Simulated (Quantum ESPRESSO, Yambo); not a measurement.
A series of runs on GaN (F-43m).

```cif
data_structure
_symmetry_space_group_name_H-M 'P 1'
_symmetry_Int_Tables_number 1
_cell_length_a 3.1869
_cell_length_b 3.1869
_cell_length_c 3.1869
_cell_angle_alpha 60.000
_cell_angle_beta 60.000
_cell_angle_gamma 60.000
_cell_volume 22.89
loop_
_atom_site_label
_atom_site_type_symbol
_atom_site_fract_x
_atom_site_fract_y
_atom_site_fract_z
_atom_site_occupancy
Ga1 Ga 0.00000 0.00000 0.00000 1
N2 N 0.75000 0.75000 0.75000 1
```

The cell and positions are those that the Materials Project relaxed with its own functionals (PBE, PBE+U or r2SCAN), kept fixed. This is not the form that GaN usually takes at ambient conditions.

Binding of the lowest exciton below the direct gap on several meshes. The term is the screened Coulomb energy of one cell of the mesh. Program: Yambo 5.3.0.

```tsv
run	mesh cell's Coulomb term (eV)	binding (eV)
12×12×12	0.2124	0.188
10×10×10	0.2528	0.221
6×6×6	0.3748	0.320
4×4×4	0.3988	0.321
```

**Question.** Fit the values against the mesh cell's Coulomb term by a straight line and predict the withheld run, 8×8×8 (mesh cell's Coulomb term = 0.3079). How good is the prediction?

Least squares: the means are x = 0.3097 and y = 0.262 eV; Σ(x − x̄)(y − ȳ) = 0.01852 and Σ(x − x̄)² = 0.02487, so the slope is 0.7444.

binding: 0.032 +0.7444 x eV, with an r.m.s. residual of 0.006 eV. It predicts 0.261 eV; the run gave 0.267 eV, a miss of +0.006 eV, 5 % of the range of the series. The prediction is good.

With all rows in place the slope between neighbours lies between +0.03374 and +0.8321, so the series is no line and its intercept is not to be trusted; the two rows nearest to it give 0.011 eV.

The binding follows the mesh's own term while the mesh is too coarse to resolve the exciton, and levels off only beyond that, so no converged binding can be read from this line.

Limits: not at the basis limit; no spin-orbit coupling; coarse k mesh.

Measured cost of this study's runs, whether or not they are used above (PBE, GaN, 2 atoms, cutoff 104 Ry), all on 8 MPI ranks of Arm Neoverse V2, shared host:

| program | run | k-mesh | bands | wall time |
| --- | --- | --- | --- | --- |
| Quantum ESPRESSO's pw.x | SCF | 8×8×8 | – | 4.3 s |
| Quantum ESPRESSO's pw.x | states at fixed density | 6×6×6 | 21 | 1.3 s |
| Quantum ESPRESSO's pw.x | states at fixed density | 8×8×8 | 21 | 1.8 s |
| Quantum ESPRESSO's pw.x | states at fixed density | 10×10×10 | 21 | 2.2 s |
| Quantum ESPRESSO's pw.x | states at fixed density | 12×12×12 | 21 | 3 s |

Each time is that of one step. Some steps read the files of earlier runs, which need not all be listed here.

[Paths, hosts, dates, memory and timing lines, banners, echoed tables and standing remarks are left out of the program output.]

[Logs are printed without paths, hosts, clocks, repeated set-up lines and the standing remarks that a program may print on its own settings, such as how far it seeks lower states.]

[Runs of the session that timed out or met a known fault of the program may be left out.]

[Hosts, paths, dates, database ids (printed as entryN), source tags and the programs' standing remarks are cut or masked in the printed files.]

[This study's Quantum ESPRESSO runs used version 7.5.]
